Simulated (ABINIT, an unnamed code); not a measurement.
# A GW chain in ABINIT: AlN (P6_3mc), part 2 of 3

Wanted: ground state, empty states, screening and self-energy for AlN (P6_3mc).

ABINIT 10.8.3.22 (patched build); LDA and many-body steps on it, plane waves. Known limits of the many-body steps: not at the basis limit; coarse k mesh.

So far. Step 2 (Ground state): The gap is direct, at Γ.

The database entry behind the starting cell differs from later determinations by our own check (inner coordinate u about 0.002 short), so it need not match the best structure at ambient conditions.

### Step 3. Bands along the symmetry lines

Level of this step: DFT, LDA, plane waves, norm-conserving pseudopotentials (ABINIT).

The cheap functional maps the bands first; the places of the edges decide which points the dearer methods must see.

The input, run.abi:

```
acell 3*1.0 Angstrom
rprim 
  3.113000000011 -0.000000000003 0.000000000000
  -1.556500000003 2.695937081992 0.000000000000
  0.000000000000 0.000000000000 4.981000000000
ntypat 2
znucl 13 7
natom 4
typat 1 1 2 2
xred 
  0.333333333333 0.666666666667 0.000000000000
  0.666666666667 0.333333333333 0.500000000000
  0.333333333333 0.666666666667 0.380000000000
  0.666666666667 0.333333333333 0.880000000000
pp_dirpath "pseudos"
pseudos "Al.upf, N.upf"
ecut 36
iscf -2
irdden 1
kptopt 0
nkpt 75
kpt 
  0.00000000 0.00000000 0.00000000
  0.06250000 0.00000000 0.00000000
  0.12500000 0.00000000 0.00000000
  0.18750000 0.00000000 0.00000000
  0.25000000 0.00000000 0.00000000
  0.31250000 0.00000000 0.00000000
  0.37500000 0.00000000 0.00000000
  0.43750000 0.00000000 0.00000000
  0.50000000 0.00000000 0.00000000
  0.47916667 0.04166667 0.00000000
  0.45833333 0.08333333 0.00000000
  0.43750000 0.12500000 0.00000000
  0.41666666 0.16666666 0.00000000
  0.39583333 0.20833333 0.00000000
  0.37500000 0.25000000 0.00000000
  0.35416666 0.29166666 0.00000000
  0.33333333 0.33333333 0.00000000
  0.29166666 0.29166666 0.00000000
  0.25000000 0.25000000 0.00000000
  0.20833333 0.20833333 0.00000000
  0.16666666 0.16666666 0.00000000
  0.12500000 0.12500000 0.00000000
  0.08333333 0.08333333 0.00000000
  0.04166667 0.04166667 0.00000000
  0.00000000 0.00000000 0.00000000
  0.00000000 0.00000000 0.06250000
  0.00000000 0.00000000 0.12500000
  0.00000000 0.00000000 0.18750000
  0.00000000 0.00000000 0.25000000
  0.00000000 0.00000000 0.31250000
  0.00000000 0.00000000 0.37500000
  0.00000000 0.00000000 0.43750000
  0.00000000 0.00000000 0.50000000
  0.06250000 0.00000000 0.50000000
  0.12500000 0.00000000 0.50000000
  0.18750000 0.00000000 0.50000000
  0.25000000 0.00000000 0.50000000
  0.31250000 0.00000000 0.50000000
  0.37500000 0.00000000 0.50000000
  0.43750000 0.00000000 0.50000000
  0.50000000 0.00000000 0.50000000
  0.47916667 0.04166667 0.50000000
  0.45833333 0.08333333 0.50000000
  0.43750000 0.12500000 0.50000000
  0.41666666 0.16666666 0.50000000
  0.39583333 0.20833333 0.50000000
  0.37500000 0.25000000 0.50000000
  0.35416666 0.29166666 0.50000000
  0.33333333 0.33333333 0.50000000
  0.29166666 0.29166666 0.50000000
  0.25000000 0.25000000 0.50000000
  0.20833333 0.20833333 0.50000000
  0.16666666 0.16666666 0.50000000
  0.12500000 0.12500000 0.50000000
  0.08333333 0.08333333 0.50000000
  0.04166667 0.04166667 0.50000000
  0.00000000 0.00000000 0.50000000
  0.50000000 0.00000000 0.50000000
  0.50000000 0.00000000 0.43750000
  0.50000000 0.00000000 0.37500000
  0.50000000 0.00000000 0.31250000
  0.50000000 0.00000000 0.25000000
  0.50000000 0.00000000 0.18750000
  0.50000000 0.00000000 0.12500000
  0.50000000 0.00000000 0.06250000
  0.50000000 0.00000000 0.00000000
  0.33333333 0.33333333 0.50000000
  0.33333333 0.33333333 0.43750000
  0.33333333 0.33333333 0.37500000
  0.33333333 0.33333333 0.31250000
  0.33333333 0.33333333 0.25000000
  0.33333333 0.33333333 0.18750000
  0.33333333 0.33333333 0.12500000
  0.33333333 0.33333333 0.06250000
  0.33333333 0.33333333 0.00000000
istwfk *1
nband 15
nbdbuf 2
tolwfr 1e-08
nstep 40
prtwf 0
prtvol 0
indata_prefix "in"
outdata_prefix "out"
tmpdata_prefix "tmp"
```

Started as:

```sh
abinit run.abi > log
```

Numbers of over 12 decimals in the logs are rounded to 6 here.

The log of the run:

```text
.Version 10.8.3.22 of ABINIT. v10.8.2 released Aug 2026.

 Symmetries : space group P6_3 m c (#186); Bravais hP (primitive hexag.)
[... echo of the input left out ...]
== DATASET  1 ==================================================================
-   mpi_nproc: 1, omp_nthreads: -1 (-1 if OMP is not activated)

--- !DatasetInfo
iteration_state: {dtset: 1, }
dimensions: {natom: 4, nkpt: 75, mband: 15, nsppol: 1, nspinor: 1, nspden: 1, mpw: 2937, }
cutoff_energies: {ecut:  36.0, pawecutdg:  -1.0, }
electrons: {nelect:   1.60000000E+01, charge:   0.00000000E+00, occopt:   1.00000000E+00, tsmear:   1.00000000E-02, }

 Real(R)+Recip(G) space primitive vectors, cartesian coordinates (Bohr,Bohr^-1):
 R(1)=  5.8827174  0.0000000  0.0000000  G(1)=  0.1699895  0.0981435  0.0000000
 R(2)= -2.9413587  5.0945827  0.0000000  G(2)=  0.0000000  0.1962869  0.0000000
 R(3)=  0.0000000  0.0000000  9.4127258  G(3)=  0.0000000  0.0000000  0.1062392
 Unit cell volume ucvol=  2.8209931E+02 bohr^3
 Angles (23,13,12)=  9.00000000E+01  9.00000000E+01  1.20000000E+02 degrees

 getcut: wavevector=  0.0000  0.0000  0.0000  ngfft=  32  32  54
         ecut(hartree)=     36.000   => boxcut(ratio)=   2.01398

--- Pseudopotential description ------------------------------------------------
- Al Generated using ONCVPSP code by D. R. Hamann
- 13.00000   3.00000  180309                  znucl, zion, pspdat
12 -1012 2 -1 1854                            pspcod,pspxc,lmax,lloc,mmax
     nproj     2     2     2
  pspatm : epsatm=    0.57439143
         --- l  ekb(1:nproj) -->
             0    5.725870    0.726131
             1    6.190420    0.914022
             2   -4.229503   -0.925599
 pspatm: atomic psp has been read  and splines computed

- N Generated using ONCVPSP code by D. R. Hamann
-  7.00000   5.00000  180309                  znucl, zion, pspdat
12 -1012 1 -1 1058                            pspcod,pspxc,lmax,lloc,mmax
     nproj     2     2     0
  pspatm : epsatm=    5.30777321
         --- l  ekb(1:nproj) -->
[...]
pspatm: atomic psp has been read  and splines computed

--------------------------------------------------------------------------------

================================================================================
 prteigrs : about to open file out_EIG
 Non-SCF case, kpt    1 (  0.00000  0.00000  0.00000), residuals and eigenvalues=
  1.09E-09  3.28E-09  9.57E-09  4.92E-09  8.16E-09  1.60E-09  4.79E-09  6.45E-09
  3.89E-09  3.40E-09  8.64E-09  3.28E-09  9.52E-09  6.81E-06  9.29E-09
 -3.4284E-01 -2.6113E-01 -1.3403E-02  1.7723E-01  1.7723E-01  2.0143E-01
  2.0143E-01  2.0797E-01  3.6434E-01  4.4914E-01  5.9278E-01  6.1208E-01
[...]
Non-SCF case, kpt    2 (  0.06250  0.00000  0.00000), residuals and eigenvalues=
  6.78E-09  7.08E-09  8.43E-09  3.54E-09  1.97E-09  3.34E-09  2.64E-09  7.22E-09
[...]
Non-SCF case, kpt   74 (  0.33333  0.33333  0.06250), residuals and eigenvalues=
[...]
Non-SCF case, kpt   75 (  0.33333  0.33333  0.00000), residuals and eigenvalues=
[...]
-2.4796E-01 -2.4796E-01  3.0344E-02  6.8672E-02  6.8672E-02  1.1837E-01
  1.1986E-01  1.1986E-01  3.8972E-01  5.1159E-01  5.6023E-01  5.6023E-01
[...]
--- !ResultsGS
iteration_state: {dtset: 1, }
comment   : Summary of ground state results
lattice_vectors:
- [  5.8827174,  -0.0000000,   0.0000000, ]
- [ -2.9413587,   5.0945827,   0.0000000, ]
- [  0.0000000,   0.0000000,   9.4127258, ]
lattice_lengths: [   5.88272,    5.88272,    9.41273, ]
lattice_angles: [ 90.000,  90.000, 120.000, ] # degrees, (23, 13, 12)
lattice_volume:   2.8209931E+02
convergence: {deltae:  0.000E+00, res2:  0.000E+00, residm:  9.965E-09, diffor:  0.000E+00, }
etotal    :  -2.56861475E+01
entropy   :   0.00000000E+00
fermie    :   2.07969323E-01
cartesian_stress_tensor: null
pressure_GPa: null
xred      :
- [  3.3333E-01,   6.6667E-01,   1.1102E-16, Al]
- [  6.6667E-01,   3.3333E-01,   5.0000E-01, Al]
- [  3.3333E-01,   6.6667E-01,   3.8000E-01,  N]
- [  6.6667E-01,   3.3333E-01,   8.8000E-01,  N]
cartesian_forces: null
force_length_stats: {min: null, max: null, mean: null, }

 Integrated electronic density in atomic spheres:
 ------------------------------------------------
 Atom  Sphere_radius  Integrated_density
[...]
================================================================================

 ----iterations are completed or convergence reached----

 Mean square residual over all n,k,spin=   47.778E-10; max=  99.653E-10
 reduced coordinates (array xred) for    4 atoms
[...]
0.333333333333      0.666666666667      0.380000000000
       0.666666666667      0.333333333333      0.880000000000

 cartesian coordinates (angstrom) at end:
    1      1.67e-12     1.797291     0.000000
    2      1.556500     0.898646     2.490500
    3      1.67e-12     1.797291     1.892780
    4      1.556500     0.898646     4.383280
 length scales=  1.889726125908  1.889726125908  1.889726125908 bohr
              =  1.000000000000  1.000000000000  1.000000000000 angstroms
 prteigrs : about to open file out_EIG
 Eigenvalues (hartree) for nkpt=  75  k points:
 kpt#   1, nband= 15, wtk=  1.00000, kpt=  0.0000  0.0000  0.0000 (reduced coord)
[...]
kpt#   2, nband= 15, wtk=  1.00000, kpt=  0.0625  0.0000  0.0000 (reduced coord)
[...]
kpt#   3, nband= 15, wtk=  1.00000, kpt=  0.1250  0.0000  0.0000 (reduced coord)
[...]
kpt#  74, nband= 15, wtk=  1.00000, kpt=  0.3333  0.3333  0.0625 (reduced coord)
  -0.24789   -0.24789    0.03094    0.06587    0.06587    0.11704    0.12332    0.12332
   0.39192    0.51133    0.55693    0.55693    0.62711    0.62711    0.68480
 kpt#  75, nband= 15, wtk=  1.00000, kpt=  0.3333  0.3333  0.0000 (reduced coord)
  -0.24796   -0.24796    0.03034    0.06867    0.06867    0.11837    0.11986    0.11986
   0.38972    0.51159    0.56023    0.56023    0.62617    0.62617    0.68488

== END DATASET(S) ==============================================================
================================================================================

 -outvars: echo values of variables after computation  --------
            nband          15
             nkpt          75
          spgroup         186
 [... the other variables as echoed above ...]

 Calculation completed.
```

Numbers from this step:

* gap: 4.255 eV
* k of the valence top: 0, 0, 0
* k of the conduction bottom: 0, 0, 0
* least direct gap: 4.255 eV

The gap is 4.255 eV, as in the run before at this level.

Electronic bands along the path, in eV, zero at the top of the highest filled band; v1 is the highest filled band, c1 the lowest empty one:

| point | v4 | v3 | v2 | v1 | c1 | c2 | c3 | c4 |
| --- | --- | --- | --- | --- | --- | --- | --- | --- |
| Γ | -0.84 | -0.18 | -0.18 | 0.00 | 4.25 | 6.56 | 10.47 | 11.00 |
| halfway | -2.43 | -1.55 | -0.44 | -0.38 | 6.16 | 7.52 | 7.98 | 9.89 |
| M | -3.36 | -2.08 | -1.79 | -0.66 | 5.70 | 5.72 | 8.11 | 10.17 |
| halfway | -3.11 | -3.01 | -1.88 | -1.51 | 5.42 | 7.04 | 8.79 | 9.96 |
| K | -3.79 | -2.44 | -2.40 | -2.40 | 4.95 | 8.26 | 9.59 | 9.59 |
| halfway | -3.35 | -1.68 | -0.87 | -0.60 | 6.80 | 7.36 | 8.46 | 9.00 |
| Γ | -0.84 | -0.18 | -0.18 | 0.00 | 4.25 | 6.56 | 10.47 | 11.00 |
| halfway | -0.74 | -0.74 | -0.28 | -0.28 | 5.18 | 6.69 | 10.14 | 10.97 |
| A | -0.52 | -0.52 | -0.52 | -0.52 | 6.43 | 6.43 | 10.17 | 10.17 |
| halfway | -1.60 | -1.60 | -1.02 | -1.02 | 6.46 | 6.46 | 9.37 | 9.37 |
| L | -1.45 | -1.45 | -1.36 | -1.36 | 5.23 | 5.23 | 9.14 | 9.14 |
| halfway | -2.75 | -2.75 | -0.93 | -0.93 | 6.09 | 6.09 | 9.10 | 9.10 |
| H | -3.87 | -3.87 | -0.79 | -0.79 | 7.33 | 7.33 | 7.77 | 7.77 |
| halfway | -1.82 | -1.82 | -1.21 | -1.21 | 6.65 | 6.65 | 9.36 | 9.36 |
| A | -0.52 | -0.52 | -0.52 | -0.52 | 6.43 | 6.43 | 10.17 | 10.17 |
| jump to L | -1.45 | -1.45 | -1.36 | -1.36 | 5.23 | 5.23 | 9.14 | 9.14 |
| halfway | -2.57 | -1.91 | -1.20 | -0.92 | 5.00 | 5.80 | 9.23 | 9.35 |
| M | -3.36 | -2.08 | -1.79 | -0.66 | 5.70 | 5.72 | 8.11 | 10.17 |
| jump to H | -3.87 | -3.87 | -0.79 | -0.79 | 7.33 | 7.33 | 7.77 | 7.77 |
| halfway | -4.46 | -2.94 | -1.48 | -1.48 | 5.79 | 8.12 | 8.59 | 8.59 |
| K | -3.79 | -2.44 | -2.40 | -2.40 | 4.95 | 8.26 | 9.59 | 9.59 |

### Step 4. Empty states on the mesh, 3×3×2 mesh, 49 bands

The sums over transitions need many empty states on a uniform mesh; this step solves for them.

The input, run.abi:

```
acell 3*1.0 Angstrom
rprim 
  3.113000000011 -0.000000000003 0.000000000000
  -1.556500000003 2.695937081992 0.000000000000
  0.000000000000 0.000000000000 4.981000000000
ntypat 2
znucl 13 7
natom 4
typat 1 1 2 2
xred 
  0.333333333333 0.666666666667 0.000000000000
  0.666666666667 0.333333333333 0.500000000000
  0.333333333333 0.666666666667 0.380000000000
  0.666666666667 0.333333333333 0.880000000000
pp_dirpath "pseudos"
pseudos "Al.upf, N.upf"
ecut 36
ngkpt 3 3 2
nshiftk 1
shiftk 0 0 0
kptopt 1
chksymbreak 0
iscf -2
irdden 1
istwfk *1
nband 49
nbdbuf 4
tolwfr 1e-09
nstep 60
prtvol 0
indata_prefix "in"
outdata_prefix "out"
tmpdata_prefix "tmp"
```

Started as:

```sh
abinit run.abi > log
```

The log of the run:

```text
.Version 10.8.3.22 of ABINIT. v10.8.2 released Aug 2026.

 Symmetries : space group P6_3 m c (#186); Bravais hP (primitive hexag.)
[... echo of the input left out ...]
== DATASET  1 ==================================================================
-   mpi_nproc: 1, omp_nthreads: -1 (-1 if OMP is not activated)

--- !DatasetInfo
iteration_state: {dtset: 1, }
dimensions: {natom: 4, nkpt: 6, mband: 49, nsppol: 1, nspinor: 1, nspden: 1, mpw: 2934, }
cutoff_energies: {ecut:  36.0, pawecutdg:  -1.0, }
electrons: {nelect:   1.60000000E+01, charge:   0.00000000E+00, occopt:   1.00000000E+00, tsmear:   1.00000000E-02, }

 Real(R)+Recip(G) space primitive vectors, cartesian coordinates (Bohr,Bohr^-1):
 R(1)=  5.8827174  0.0000000  0.0000000  G(1)=  0.1699895  0.0981435  0.0000000
 R(2)= -2.9413587  5.0945827  0.0000000  G(2)=  0.0000000  0.1962869  0.0000000
 R(3)=  0.0000000  0.0000000  9.4127258  G(3)=  0.0000000  0.0000000  0.1062392
 Unit cell volume ucvol=  2.8209931E+02 bohr^3
 Angles (23,13,12)=  9.00000000E+01  9.00000000E+01  1.20000000E+02 degrees

 getcut: wavevector=  0.0000  0.0000  0.0000  ngfft=  32  32  54
         ecut(hartree)=     36.000   => boxcut(ratio)=   2.01398

--- Pseudopotential description ------------------------------------------------
- Al Generated using ONCVPSP code by D. R. Hamann
- 13.00000   3.00000  180309                  znucl, zion, pspdat
12 -1012 2 -1 1854                            pspcod,pspxc,lmax,lloc,mmax
     nproj     2     2     2
  pspatm : epsatm=    0.57439143
         --- l  ekb(1:nproj) -->
             0    5.725870    0.726131
             1    6.190420    0.914022
             2   -4.229503   -0.925599
 pspatm: atomic psp has been read  and splines computed

- N Generated using ONCVPSP code by D. R. Hamann
-  7.00000   5.00000  180309                  znucl, zion, pspdat
12 -1012 1 -1 1058                            pspcod,pspxc,lmax,lloc,mmax
     nproj     2     2     0
  pspatm : epsatm=    5.30777321
         --- l  ekb(1:nproj) -->
[...]
pspatm: atomic psp has been read  and splines computed

--------------------------------------------------------------------------------

================================================================================
 prteigrs : about to open file out_EIG
 Non-SCF case, kpt    1 (  0.00000  0.00000  0.00000), residuals and eigenvalues=
  5.47E-10  3.22E-10  2.90E-10  9.61E-11  3.34E-10  7.86E-11  2.67E-10  1.24E-10
  4.66E-10  1.85E-10  1.79E-10  4.87E-11  2.22E-10  6.94E-11  3.80E-11  3.79E-10
  1.31E-10  3.16E-10  8.81E-11  1.07E-10  5.02E-10  1.44E-10  1.71E-10  1.24E-10
[...]
4.99E-05
 -3.4284E-01 -2.6113E-01 -1.3403E-02  1.7723E-01  1.7723E-01  2.0143E-01
  2.0143E-01  2.0797E-01  3.6434E-01  4.4914E-01  5.9278E-01  6.1208E-01
  6.1208E-01  6.8368E-01  6.8472E-01  6.8472E-01  7.3661E-01  7.3661E-01
[...]
1.5768E+00  1.5989E+00  1.6239E+00  1.6239E+00  1.6694E+00  1.7696E+00
  1.8444E+00  1.8444E+00  1.9368E+00  1.9368E+00  2.0186E+00  2.1214E+00
  2.1514E+00
 prteigrs : prtvol=0 or 1, do not print more k-points.

--- !ResultsGS
iteration_state: {dtset: 1, }
comment   : Summary of ground state results
lattice_vectors:
- [  5.8827174,  -0.0000000,   0.0000000, ]
- [ -2.9413587,   5.0945827,   0.0000000, ]
- [  0.0000000,   0.0000000,   9.4127258, ]
lattice_lengths: [   5.88272,    5.88272,    9.41273, ]
lattice_angles: [ 90.000,  90.000, 120.000, ] # degrees, (23, 13, 12)
lattice_volume:   2.8209931E+02
convergence: {deltae:  0.000E+00, res2:  0.000E+00, residm:  9.508E-10, diffor:  0.000E+00, }
etotal    :  -2.56861475E+01
entropy   :   0.00000000E+00
fermie    :   2.07969323E-01
cartesian_stress_tensor: null
pressure_GPa: null
xred      :
- [  3.3333E-01,   6.6667E-01,   1.1102E-16, Al]
- [  6.6667E-01,   3.3333E-01,   5.0000E-01, Al]
- [  3.3333E-01,   6.6667E-01,   3.8000E-01,  N]
- [  6.6667E-01,   3.3333E-01,   8.8000E-01,  N]
cartesian_forces: null
force_length_stats: {min: null, max: null, mean: null, }

 Integrated electronic density in atomic spheres:
 ------------------------------------------------
 Atom  Sphere_radius  Integrated_density
[...]
================================================================================

 ----iterations are completed or convergence reached----

 Mean square residual over all n,k,spin=   40.031E-11; max=  95.083E-11
 reduced coordinates (array xred) for    4 atoms
[...]
0.333333333333      0.666666666667      0.380000000000
       0.666666666667      0.333333333333      0.880000000000

 cartesian coordinates (angstrom) at end:
    1      1.67e-12     1.797291     0.000000
    2      1.556500     0.898646     2.490500
    3      1.67e-12     1.797291     1.892780
    4      1.556500     0.898646     4.383280
 length scales=  1.889726125908  1.889726125908  1.889726125908 bohr
              =  1.000000000000  1.000000000000  1.000000000000 angstroms
 prteigrs : about to open file out_EIG
 Eigenvalues (hartree) for nkpt=   6  k points:
 kpt#   1, nband= 49, wtk=  0.05556, kpt=  0.0000  0.0000  0.0000 (reduced coord)
[...]
1.46450    1.46450    1.53559    1.53559    1.57683    1.59889    1.62390    1.62390
   1.66942    1.76957    1.84440    1.84440    1.93678    1.93678    2.01857    2.12135
   2.15135
 prteigrs : prtvol=0 or 1, do not print more k-points.

== END DATASET(S) ==============================================================
================================================================================

 -outvars: echo values of variables after computation  --------
            nband          49
             nkpt           6
          spgroup         186
 [... the other variables as echoed above ...]

 Calculation completed.
```

Numbers from this step:

```
gap                                                           : 4.255 eV
k of the valence top                                          : 0, 0, 0
k of the conduction bottom                                    : 0, 0, 0
least direct gap                                              : 4.255 eV
k points computed                                             : 6
lowest point of the top converged band, above the valence top : 43.29 eV
```

On this mesh the gap is 4.255 eV.

(Part 2 of 3 ends here.)

[Paths, hosts, dates, memory and timing lines, banners, echoed tables and standing remarks are left out of the program output.]

[Logs are printed without paths, hosts, clocks, repeated set-up lines and the standing remarks that a program may print on its own settings, such as how far it seeks lower states.]

[Runs of the session that timed out or met a known fault of the program may be left out.]

[Hosts, paths, dates, database ids (printed as entryN), source tags and the programs' standing remarks are cut or masked in the printed files.]

[G0W0 gaps are taken among the corrected bands and points alone; a level outside them can change the order at an edge.]

[Where the unnamed code stands beside ABINIT at settings called matched, ABINIT's density can come from a denser mesh and the files from another edition; pairs whose starting gaps differed by over 0.03 eV were left out, so agreement reads better than it is.]
